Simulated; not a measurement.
Entries from a set of simulations; values are calculated unless marked as measured.

```json
{"subject": "Phonon-limited resistivity of MnS (Fm-3m)", "lattice_ang": [[-0.0, 2.5586, 2.5586], [2.5586, 0.0, 2.5586], [2.5586, 2.5586, 0.0]], "atoms": [["Mn", 0.0, 1.0, 1.0], ["S", 0.5, 0.5, 0.5]], "method": "DFT PBE, scalar-relativistic, plane waves, PAW", "program": "unnamed code", "settings_of_one_run": "cutoff 420 eV, 12×12×12 k-mesh, Gaussian occupations, smearing width 0.15 eV, collinear spin, 20×20×20 scattering mesh, 4×4×4 q-mesh, starting moments 4.5 0.16 μB", "cost": "8 runs, 11 min in all on 4 threads of Arm Neoverse V2, shared host (the runs of this entry)", "notes": "The run is spin-polarised, with a total moment of 4.52 μB a cell (absolute 4.52). The crystal may be a metal at this level alone. This may be a metal at this level alone: the functional, the spin order or a missing U can close a gap that the real material has. In the run quoted no mode is imaginary at the wavevectors of the 4×4×4 mesh; wavevectors off that mesh are interpolated. Only scattering by harmonic phonons counts; impurities, grain boundaries, magnons and spin disorder and thermal expansion are left out. The magnetic order is the one started from and need not be the ground state.", "results": {"run": "PBE, q 4×4×4, k 12×12×12, scattering 20×20×20", "coupling_constant_lambda": "spin up: 0.427; spin down: 0.387", "log_mean_phonon_energy_omega_log": "spin up: 16.5 meV; spin down: 17.0 meV", "states_at_the_fermi_level": "spin up: 0.495 states/eV/spin/cell; spin down: 0.481 states/eV/spin/cell", "resistivity_at_300_k": "21.9 μΩ cm", "drude_plasma_energy": "spin up: 3.93 eV; spin down: 3.01 eV", "resistivity_times_mean_free_path": "11.6 × 10⁻¹⁶ Ω m²", "hall_coefficient_at_300_k": "12 × 10⁻¹¹ m³/C", "change_between_its_two_finest_scattering_meshes": "λ 4 %", "time_of_that_run": "7.5 min"}}
```

[Logs are printed without paths, hosts, clocks, repeated set-up lines and the standing remarks that a program may print on its own settings, such as how far it seeks lower states.]

[Hosts, paths, dates, database ids (printed as entryN), source tags and the programs' standing remarks are cut or masked in the printed files.]
